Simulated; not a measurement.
# G0W0 on several functionals: Mg2Si (Fm-3m)

Aim: G0W0 for Mg2Si (Fm-3m) on several starting functionals, at one mesh, band count and screening cutoff.

Calculated with an electronic-structure code; G0W0 on several functionals, plane waves, PAW.

In doubt: masses and optical values from hybrid runs of this build are listed as unsure (step 4), which bears on the screening that GW takes from such a start.

## (1) The starting structure

Symmetry: Fm-3m, No. 225, cubic system. The conventional cell has a = 6.350 Å, b = 6.350 Å, c = 6.350 Å, α = 90.00°, β = 90.00°, γ = 90.00°. Mg has 4 Si at 2.75 Å nearest. Nearest to Si lie 8 Mg at 2.75 Å. Farther neighbours are not listed.

Coordinates:

```cif
data_structure
_symmetry_space_group_name_H-M 'Fm-3m'
_symmetry_Int_Tables_number 225
_cell_length_a 6.3500
_cell_length_b 6.3500
_cell_length_c 6.3500
_cell_angle_alpha 90.000
_cell_angle_beta 90.000
_cell_angle_gamma 90.000
_cell_volume 256.05
loop_
_atom_site_label
_atom_site_type_symbol
_atom_site_symmetry_multiplicity
_atom_site_Wyckoff_symbol
_atom_site_fract_x
_atom_site_fract_y
_atom_site_fract_z
_atom_site_occupancy
Mg1 Mg 8 c 0.25000 0.75000 0.75000 1
Si1 Si 4 a 0.00000 0.00000 0.00000 1
```

The cell and positions come from the Crystallography Open Database and are kept as given unless a step says otherwise.

## (2) G0W0 on LDA

Now the one-shot GW correction: screening in the RPA, then the self-energy of the levels asked for. This step takes PAW set soft_1 files.

This step: G0W0 on LDA, plane waves, PAW; PAW set soft_1.

File input.yaml:

```yaml
crystal:
  lattice:
    - [0.0, 3.175, 3.175]
    - [3.175, 0.0, 3.175]
    - [3.175, 3.175, 0.0]
  atoms:
    - { symbol: Mg, position: [0.25, 0.25, 0.25] }
    - { symbol: Mg, position: [0.75, 0.75, 0.75] }
    - { symbol: Si, position: [0.0, 0.0, 0.0] }
kpoints:
  mp_grid: { grid: [4, 4, 4] }
hamiltonian:
  xc: lda
  pseudopotentials: { kind: paw, paw: { folder: soft_1 }, xc_functional: pbe }
scf:
  occupations: { method: fixed }
gw:
  n_empty_bands: 191
  ecut_chi: 120
  qp_bands: [v2, c2]
  qp_kpoints: band_edges
  screening: { model: contour_deformation }
```

On the command line:

```sh
> dft run input.yaml --threads 3 --pin off --max-ram 92160MiB --backend cuda --events-out ev --progress --plain --runs-dir out --devices 1 --max-vram 13GiB
```

Numbers of over 12 decimals in the logs are rounded to 6 here.

Output:

```text
GPUs: using 1 of 1 available (devices: 1).
Engine: dft, x86_64-unknown-linux-gnu
Pseudopotentials: kind: paw
Pseudopotential: Mg, paw, valence charge 10, recommended cutoff 420 eV (normal), soft_1/Mg.paw
Pseudopotential: Si, paw, valence charge 4, recommended cutoff 420 eV (normal), soft_1/Si.paw
Functional definition: SPW92
  exchange = slater_x
  correlation = pw_c
device memory: the entry about to start is reckoned to put 0.9 GiB on a device that reports 42.8 GiB free (of which the cap on the GPU budget leaves the run 13.0 GiB)
GPU FFT provider: cuFFT
GPU libraries: cuBLAS 13.8.2, cuFFT 12.4.0, cuSOLVER 12.3.4
Crystal: 3 atoms, lattice volume = 64.012 Å³
Basis set: ecut = 420 eV, 1243 PW (Γ)
Bands: 16, of which v1, the nominal top of the filled ones, is band 12 counted from 1 (11 counted from 0)
Symmetry: 48 space group operations
Space group: Fm-3m (ITA 225), of the structure as read, at distance tolerance 4.0e-5 Å
k-points: 8 of 64
Non-local potential: Mg, projectors of the file, l = 0: 3, l = 1: 2, l = 2: 1
Non-local potential: Si, projectors of the file, l = 0: 2, l = 1: 2, l = 2: 1
PAW form: soft (Blöchl's): semilocal exchange-correlation on the pseudo side does not see the compensation charge
PAW frozen core: Mg, regenerated for the run's functional, and the local potential with it (the file was generated under x = pbe(κ = 0.804, μ = 0.219515), c = pbe(β = 0.066725))
PAW frozen core: Si, regenerated for the run's functional, and the local potential with it (the file was generated under x = pbe(κ = 0.804, μ = 0.219515), c = pbe(β = 0.066725))
PAW one-centre angular grid: Mg, 110 points (default); XC on 64 Gauss nodes
PAW one-centre angular grid: Si, 110 points (default); XC on 64 Gauss nodes
Initial density: superposition of atomic densities (chi_scale 0.1, normalization cell, long waves kept (reshape's long-wave potential 0.00 eV rms))
Initial wavefunctions: pseudopotential atomic-orbital guess
GPU buffer pool allocated for 32768 grid points (all kernels)
GPU transforms: local potential and band sums: pruned to the plane-wave sphere, on 30×30×30
Functional: x = slater, c = lda
SCF iter   1: F=—  HF=-4412.601187 eV  |F-HF|=—  |Δ(HF+E_count)|=         —  Δρ=3.00e-2  dr2=1.32e0  ethr=3.10e-3  ⟨swp⟩=4.4  Hψ=598  notcnv=0  defer=9
preconditioner: auto → none  [insulator: Δε(μ)=0.794 eV  Ē_g=7.223 eV  n_scr=14 (ndim 8)  ℏωp=13.1 eV  f_vac=0.000  ε∞_Penn≈4.3]
SCF iter   2: F=—  HF=-4412.194458 eV  |F-HF|=—  |Δ(HF+E_count)|=   4.07e-1  Δρ=1.04e-2  dr2=6.43e-2  ethr=3.10e-3  ⟨swp⟩=3.0  Hψ=263  notcnv=0  defer=9
SCF iter   3: F=—  HF=-4412.185476 eV  |F-HF|=—  |Δ(HF+E_count)|=   8.98e-3  Δρ=4.67e-3  dr2=1.32e-2  ethr=2.68e-4  ⟨swp⟩=2.0  Hψ=172  notcnv=0  defer=11
SCF iter   4: F=—  HF=-4412.184447 eV  |F-HF|=—  |Δ(HF+E_count)|=   1.03e-3  Δρ=1.35e-4  dr2=7.75e-6  ethr=5.49e-5  ⟨swp⟩=2.0  Hψ=149  notcnv=0  defer=11
SCF iter   5: F=—  HF=-4412.184451 eV  |F-HF|=—  |Δ(HF+E_count)|=   4.37e-6  Δρ=2.57e-5  dr2=4.89e-7  ethr=3.23e-8  ⟨swp⟩=2.9  Hψ=214  notcnv=0  defer=6
SCF iter   6: F=-4412.184451 eV  HF=-4412.184451 eV  |F-HF|=7.16e-9  |Δ(HF+E_count)|=   8.18e-8  Δρ=3.99e-6  dr2=9.56e-9  ethr=4.17e-10  ⟨swp⟩=6.0  Hψ=536  notcnv=0
SCF 1 converged in 6 iterations: F = -4412.184451 eV  dr2 = 9.56e-9
  greatest PAW one-centre occupation: 1.000 electrons in one spin orbital (limit 2), on the Mg atom at site 1 (counted from 0), in its partial waves of l = 0
device memory: the entry about to start is reckoned to put 1.3 GiB on a device that reports 42.8 GiB free (of which the cap on the GPU budget leaves the run 13.0 GiB)
NSCF: frozen V_eff on 8 k-points
the band table was solved once the SCF had ended and its energy, with any forces and stress, was formed, with the checks that follow a solve (705 applications of the Hamiltonian). They found nothing against the state; the energy, forces and stress were not computed again (output.eigenvalues in the input reference)
device memory: the entry about to start is reckoned to put 3.8 GiB on a device that reports 42.3 GiB free (of which the cap on the GPU budget leaves the run 13.0 GiB)
NSCF: frozen V_eff on 8 k-points
G₀W₀ screening: q 1/8
[... further progress lines ...]
device memory: the entry about to start is reckoned to put 0.3 GiB on a device that reports 42.9 GiB free (of which the cap on the GPU budget leaves the run 13.0 GiB)
NSCF: frozen V_eff on 1 k-points
SCF converged after 6 iterations
Free energy (F): -4412.184451 eV
Harris-Foulkes:  -4412.184451 eV  (|F-HF|=7.16e-9)
Internal energy: -4412.184451 eV  (E = F + TS)
E sigma→0 (E₀):  -4412.184451 eV
Fermi energy:    5.737806 eV
--- Per-component energies (eV) ---
  E_band       = -706.959462
  E_kinetic    = 180.725035
  E_local      = -3583.552444  (includes V_loc(G=0)·N_el)
  E_nonlocal   = 415.079665
  E_hartree    = 1243.865589
  E_xc         = -108.227625
  E_vxc        = -115.905693  (∫ρ·V_xc dr)
  E_paw        = -1044.997352  (= ΣΔE_a)
  E_vpaw       = -91.034032  (= ΣTr[D̂ρ^β])
  E_aug_tail   = -0.000221  (compensation charges beyond the density's cutoff)
  E_ewald      = -1515.462388
  E_core_change = 0.385290  (= ΣΔE_core)
  E_smearing   = -0.000000  (= −TS)
  E_closure    = 0.000000  (closes the sum)
  Σ components = -4412.184451   (vs F -4412.184451, Δ=0.00e0)
--- Band table (eV; the first three rows and the last of 8) ---
  k-point 0: bands = [... 8 lower, -3.4001, 5.7378, 5.7378, 5.7378, 7.4566, 8.2039, 8.2039, 8.2039]
  k-point 1: bands = [... 8 lower, -2.8554, 2.9060, 5.2968, 5.2968, 7.2488, 8.6650, 8.6650, 10.4552]
  k-point 2: bands = [... 8 lower, -1.9543, 0.9214, 5.0246, 5.0246, 6.8427, 8.2052, 8.2052, 10.6005]
  k-point 7: bands = [... 8 lower, -1.3373, 2.0791, 2.0791, 3.0427, 8.3546, 9.1852, 9.1852, 9.5300]
--- G₀W₀: contour deformation, 9 samples at zero and on the imaginary axis and 1 off it, 64 q-points, 191 empty bands' worth ---
  eigenvalues of the whole cell's RPA ε∞ on this k-mesh (on a slab, of 1 + 4πα/V) = 31.7097, 31.7097, 31.7097; static W/v taken at q = 0 is 0.031536
  bands read: the sum over 203 bands ends inside a degenerate multiplet in 2 slots, whose members it reads at an even weight; the widest, k=0: bands 203 to 205 (counted from 1) at 1/3 each
  gw.qp_kpoints: band_edges: 6 of 8 stored k-points solved, in 1 pass; an edge of the gap read off the rows below is read off those points alone
    valence top: of the k-points left out ik 5 came nearest to being solved in a further pass, in band 12 (counted from 1, as in the quasiparticle table): it holds the edge there only if its correction is more favourable than any solved in that band by at least 0.820 eV; those differ by 0.040 eV
    conduction bottom: of the k-points left out ik 5 came nearest to being solved in a further pass, in band 13 (counted from 1, as in the quasiparticle table): it holds the edge there only if its correction is more favourable than any solved in that band by at least 1.572 eV; those differ by 0.213 eV
    ik  band        ε_KS         Σx   Σc(E_QP)       V_xc       Z   E_QP_lin       E_QP  E_QP is
     0    11      5.7378   -12.5956     0.7374   -11.5244  0.7395     5.4033     5.4041  root
     0    12      5.7378   -12.5956     0.7374   -11.5244  0.7395     5.4033     5.4041  root
     0    13      7.4566    -7.1341    -4.2098   -11.5721  0.7495     7.6860     7.6849  root
     0    14      8.2039    -5.8757    -4.0809   -10.1113  0.7423     8.3589     8.3586  root
     1    11      5.2968   -12.6067     0.8798   -11.3932  0.7378     4.9617     4.9631  root
     1    12      5.2968   -12.6067     0.8798   -11.3932  0.7378     4.9617     4.9631  root
     1    13      7.2488    -6.7248    -4.0337   -10.9785  0.7492     7.4695     7.4687  root
     1    14      8.6650    -5.4619    -4.2685    -9.8604  0.7408     8.7953     8.7951  root
     2    11      5.0246   -12.8062     1.0497   -11.4086  0.7346     4.6751     4.6767  root
     2    12      5.0246   -12.8062     1.0497   -11.4086  0.7346     4.6751     4.6767  root
     2    13      6.8427    -6.9931    -3.9275   -11.1554  0.7523     7.0783     7.0774  root
     2    14      8.2052    -5.0208    -4.1495    -9.2806  0.7473     8.3156     8.3154  root
     3    11      4.4634   -12.5731     1.2373   -10.9844  0.7284     4.1107     4.1120  root
     3    12      4.4634   -12.5731     1.2373   -10.9844  0.7284     4.1107     4.1120  root
     3    13      6.8143    -6.2436    -3.8132   -10.2469  0.7525     7.0049     7.0045  root
     3    14      7.4352    -4.6557    -3.9939    -8.6967  0.7510     7.4824     7.4823  root
     4    11      3.1020   -12.6528     1.6903   -10.6542  0.7118     2.7921     2.7937  root
     4    12      4.2536   -12.7120     1.3583   -10.9947  0.7262     3.8923     3.8945  root
     4    13      6.6222    -5.4046    -3.7692    -9.2818  0.7572     6.7303     6.7301  root
     4    14      8.8016    -5.6277    -4.3578   -10.0880  0.7399     8.9044     8.9041  root
     6    11      3.7701   -12.8751     1.6301   -10.8715  0.7195     3.3939     3.3966  root
     6    12      3.7701   -12.8751     1.6301   -10.8715  0.7195     3.3939     3.3966  root
     6    13      5.8546    -4.8017    -3.5188    -8.3426  0.7622     5.8769     5.8769  root
     6    14      5.9977    -6.4067    -3.5924   -10.1880  0.7561     6.1869     6.1865  root
```

Elapsed: 12 s, on 1 × NVIDIA H100 80GB HBM3 (shared by 6 runs) with 3 threads of AMD EPYC 7R13 (Zen 3), shared host; peak memory 1.1 GiB.

Numbers from this step:

```yaml
bands_summed: 203
rpa_eps_infinity_on_this_mesh_eigenvalues: 31.71, 31.71, 31.71
plane_waves_in_the_screening_matrix: 181
q_points_in_the_mesh: 64
g0w0_gap_on_the_mesh: 0.4728 eV
k_of_the_valence_top: 0, 0, 0
k_of_the_conduction_bottom: 0, -0.5, -0.5
starting_gap_on_the_mesh: 0.1168 eV
z_at_the_valence_top: 0.7395
z_at_the_conduction_bottom: 0.7622
least_direct_g0w0_gap_on_the_computed_points: 2.281 eV
```

The gap on the mesh goes from 0.12 eV to 0.47 eV, a correction of +0.36 eV. Between the two edge states, bare exchange in place of the xc potential would open the gap by 4.61 eV, and correlation takes back 4.26 eV.

## (3) G0W0 on PBE

The same correction from a different start measures what one shot leaves open.

This step: G0W0 on PBE, plane waves, PAW; PAW set soft_1.

Changes to input.yaml since step 2:

```diff
@@ -12,4 +12,4 @@
 hamiltonian:
-  xc: lda
-  pseudopotentials: { kind: paw, paw: { folder: soft_1 }, xc_functional: pbe }
+  xc: pbe
+  pseudopotentials: { kind: paw, paw: { folder: soft_1 } }
 scf:
```

Output:

```text
GPUs: using 1 of 1 available (devices: 1).
[...]
GPU FFT provider: cuFFT
GPU libraries: cuBLAS 13.8.2, cuFFT 12.4.0, cuSOLVER 12.3.4
Crystal: 3 atoms, lattice volume = 64.012 Å³
Basis set: ecut = 420 eV, 1243 PW (Γ)
Bands: 16, of which v1, the nominal top of the filled ones, is band 12 counted from 1 (11 counted from 0)
[... 1 set-up line as in the run before ...]
[...]
k-points: 8 of 64
[...]
GPU buffer pool allocated for 32768 grid points (all kernels)
[...]
SCF iter   1: F=—  HF=-4484.056944 eV  |F-HF|=—  |Δ(HF+E_count)|=         —  Δρ=3.04e-2  dr2=1.28e0  ethr=3.10e-3  ⟨swp⟩=4.8  Hψ=598  notcnv=0  defer=9
[...]
SCF iter   6: F=-4483.732610 eV  HF=-4483.732610 eV  |F-HF|=3.00e-8  |Δ(HF+E_count)|=   1.61e-6  Δρ=5.39e-6  dr2=4.19e-8  ethr=4.17e-10  ⟨swp⟩=5.9  Hψ=553  notcnv=0
SCF 1 converged in 6 iterations: F = -4483.732610 eV  dr2 = 4.19e-8
[...]
NSCF: frozen V_eff on 8 k-points
[...]
G₀W₀ screening: q 1/8
[... further progress lines ...]
[...]
SCF converged after 6 iterations
Free energy (F): -4483.732610 eV
[...]
Internal energy: -4483.732610 eV  (E = F + TS)
E sigma→0 (E₀):  -4483.732610 eV
Fermi energy:    5.902949 eV
[...]
--- Band table (eV; the first three rows and the last of 8) ---
  k-point 0: bands = [... 8 lower, -3.2172, 5.9029, 5.9029, 5.9029, 7.7768, 8.4412, 8.4412, 8.4412]
  k-point 1: bands = [... 8 lower, -2.6729, 3.1041, 5.4687, 5.4687, 7.5435, 8.8918, 8.8918, 10.7283]
  k-point 2: bands = [... 8 lower, -1.7749, 1.1233, 5.1979, 5.1979, 7.1446, 8.4238, 8.4238, 10.8767]
  k-point 7: bands = [... 8 lower, -1.1608, 2.2850, 2.2850, 3.2297, 8.5549, 9.4445, 9.4445, 9.7782]
[...]
0    11      5.9029   -12.5918     0.8042   -11.3255  0.7412     5.4390     5.4410  root
     0    12      5.9029   -12.5918     0.8042   -11.3255  0.7412     5.4390     5.4410  root
     0    13      7.7768    -6.9792    -4.1558   -11.1579  0.7499     7.7998     7.7997  root
     0    14      8.4412    -5.8124    -4.0147    -9.8250  0.7439     8.4391     8.4391  root
     1    11      5.4687   -12.6045     0.9466   -11.1918  0.7388     5.0000     5.0026  root
     1    12      5.4687   -12.6045     0.9466   -11.1918  0.7388     5.0000     5.0026  root
     1    13      7.5435    -6.5995    -3.9730   -10.6018  0.7503     7.5728     7.5728  root
     1    14      8.8918    -5.3999    -4.1973    -9.5774  0.7421     8.8720     8.8720  root
[...]
6    11      3.9486   -12.8670     1.6933   -10.6662  0.7209     3.4360     3.4411  root
     6    12      3.9486   -12.8670     1.6933   -10.6662  0.7209     3.4360     3.4411  root
     6    13      6.0763    -4.7740    -3.4572    -8.0995  0.7639     5.9448     5.9446  root
     6    14      6.2799    -6.2914    -3.5392    -9.8326  0.7577     6.2820     6.2820  root
```

It took 16 s on 1 × NVIDIA H100 80GB HBM3 (shared by 6 runs) with 3 threads; peak memory 1.1 GiB; 13 s of CPU time.

Numbers from this step:

```
bands summed                                 : 203
RPA ε∞ on this mesh (eigenvalues)            : 28.22, 28.22, 28.22
plane waves in the screening matrix          : 181
q-points in the mesh                         : 64
G0W0 gap on the mesh                         : 0.5037 eV
k of the valence top                         : 0, 0, 0
k of the conduction bottom                   : 0, -0.5, -0.5
starting gap on the mesh                     : 0.1733 eV
Z at the valence top                         : 0.7412
Z at the conduction bottom                   : 0.7639
least direct G0W0 gap on the computed points : 2.359 eV
```

Against the run with 4×4×4 mesh, 191 empty bands, screening to 120 eV, PAW set soft_1 files on LDA, the gap moves by +0.03 eV, while the start moved by +0.06 eV.

## (4) G0W0 on HSE06

This step: G0W0 on HSE06, plane waves, PAW; PAW set soft_1.

Changes to input.yaml since step 3:

```diff
@@ -12,3 +12,3 @@
 hamiltonian:
-  xc: pbe
+  xc: hse06
   pseudopotentials: { kind: paw, paw: { folder: soft_1 } }
```

Output:

```text
GPUs: using 1 of 1 available (devices: 1).
[...]
davidson cushion auto → on  (no smearing: the cushion is to keep the highest requested band from converging to the state above it; pin scf.eigensolver.cushion to override)
[...]
GPU FFT provider: cuFFT
GPU libraries: cuBLAS 13.8.2, cuFFT 12.4.0, cuSOLVER 12.3.4
Crystal: 3 atoms, lattice volume = 64.012 Å³
Basis set: ecut = 420 eV, 1243 PW (Γ)
[...]
1    13      7.8809    -6.4153    -3.8600   -10.1456  0.7717     7.7513     7.7511  root
     1    14      9.2399    -5.2845    -4.0314    -9.1310  0.7633     9.0555     9.0550  root
[...]
6    11      3.4562   -12.8754     1.5697   -11.1255  0.7439     3.2755     3.2760  root
     6    12      3.4562   -12.8754     1.5697   -11.1255  0.7439     3.2755     3.2760  root
     6    13      6.1987    -4.6654    -3.3919    -7.8974  0.7848     6.0391     6.0388  root
     6    14      6.5057    -6.1238    -3.4708    -9.5081  0.7791     6.4193     6.4192  root
[key lines of the parts left out:]
Free energy (F): -4484.866282 eV
Fermi energy:    5.625892 eV
```

Wall time 21 s (1 × NVIDIA H100 80GB HBM3 (shared by 6 runs) with 3 threads); peak memory 1.2 GiB; 23 s of CPU time.

This step gave:

```
bands summed                                 : 203
RPA ε∞ on this mesh (eigenvalues)            : 18.11, 18.11, 18.11
plane waves in the screening matrix          : 181
G0W0 gap on the mesh                         : 0.6816 eV
k of the valence top                         : 0, 0, 0
k of the conduction bottom                   : 0, -0.5, -0.5
starting gap on the mesh                     : 0.5728 eV
least direct G0W0 gap on the computed points : 2.633 eV
```

Against the run with 4×4×4 mesh, 191 empty bands, screening to 120 eV, PAW set soft_1 files on PBE, the gap moves by +0.18 eV, while the start moved by +0.40 eV.

## (5) Side by side

All on the 4×4×4 mesh with 191 empty bands and screening to 120 eV. Times are wall times on 1 × NVIDIA H100 80GB HBM3 (shared by 6 runs) with 3 threads of AMD EPYC 7R13 (Zen 3), shared host, good to a factor of about two.

```
start  starting gap (eV)  shift (eV)  G0W0 gap (eV)  RPA ε∞ (harmonic mean)  Z (valence, conduction)  time
  LDA               0.12       +0.36           0.47                   31.71               0.74, 0.76  12 s
  PBE               0.17       +0.33           0.50                   28.22               0.74, 0.76  16 s
HSE06               0.57       +0.11           0.68                   18.11               0.76, 0.78  21 s
```

How the two edges are built up, in eV (the quasiparticle level is the starting level plus Σx plus Σc less Vxc):

```
  run               edge  start      Σx     Σc     Vxc     Z    QP
  LDA        valence top   5.74  -12.60   0.74  -11.52  0.74  5.40
  LDA  conduction bottom   5.85   -4.80  -3.52   -8.34  0.76  5.88
  PBE        valence top   5.90  -12.59   0.80  -11.33  0.74  5.44
  PBE  conduction bottom   6.08   -4.77  -3.46   -8.10  0.76  5.94
HSE06        valence top   5.63  -12.62   0.79  -11.57  0.76  5.36
HSE06  conduction bottom   6.20   -4.67  -3.39   -7.90  0.78  6.04
```

For a hybrid start, Vxc holds its share of exact exchange.

## (6) Results

```json
{"G0W0@LDA": "0.47 eV (start 0.12 eV)", "G0W0@PBE": "0.50 eV (start 0.17 eV)", "G0W0@HSE06": "0.68 eV (start 0.57 eV)", "known limits": "not at the basis limit; mesh may overstate the screening; coarse k mesh"}
```

What this shows: The starting gaps span 0.46 eV and the G0W0 gaps 0.21 eV. Between LDA and HSE06, 0.21 eV of the 0.46 eV survives, 46 %. The smallest correction, +0.11 eV, is on HSE06, the start nearest to reproducing itself. Bands and cutoff are finite, so the gap is not at the basis limit. The miss can reach some tenths of an eV and take either sign; the mesh is an error of its own. The 4×4×4 mesh is coarse for this cell (its supercell is 18 Å along the shortest edge). The RPA ε∞ on it, from the LDA start, is 31.71; such meshes misread the long-range screening, most where the gap is narrow. For the LDA and PBE start: The RPA ε∞ on this mesh reaches over 25; with a narrow direct gap a coarse mesh can overstate it, and the correction is then too small.

[Paths, hosts, dates, memory and timing lines, banners, echoed tables and standing remarks are left out of the program output.]

[Logs are printed without paths, hosts, clocks, repeated set-up lines and the standing remarks that a program may print on its own settings, such as how far it seeks lower states.]

[Runs of the session that timed out or met a known fault of the program may be left out.]

[Cells called generated may have been cut or substituted from an entry of the Crystallography Open Database or the Materials Project.]

[Hosts, paths, dates, database ids (printed as entryN), source tags and the programs' standing remarks are cut or masked in the printed files.]
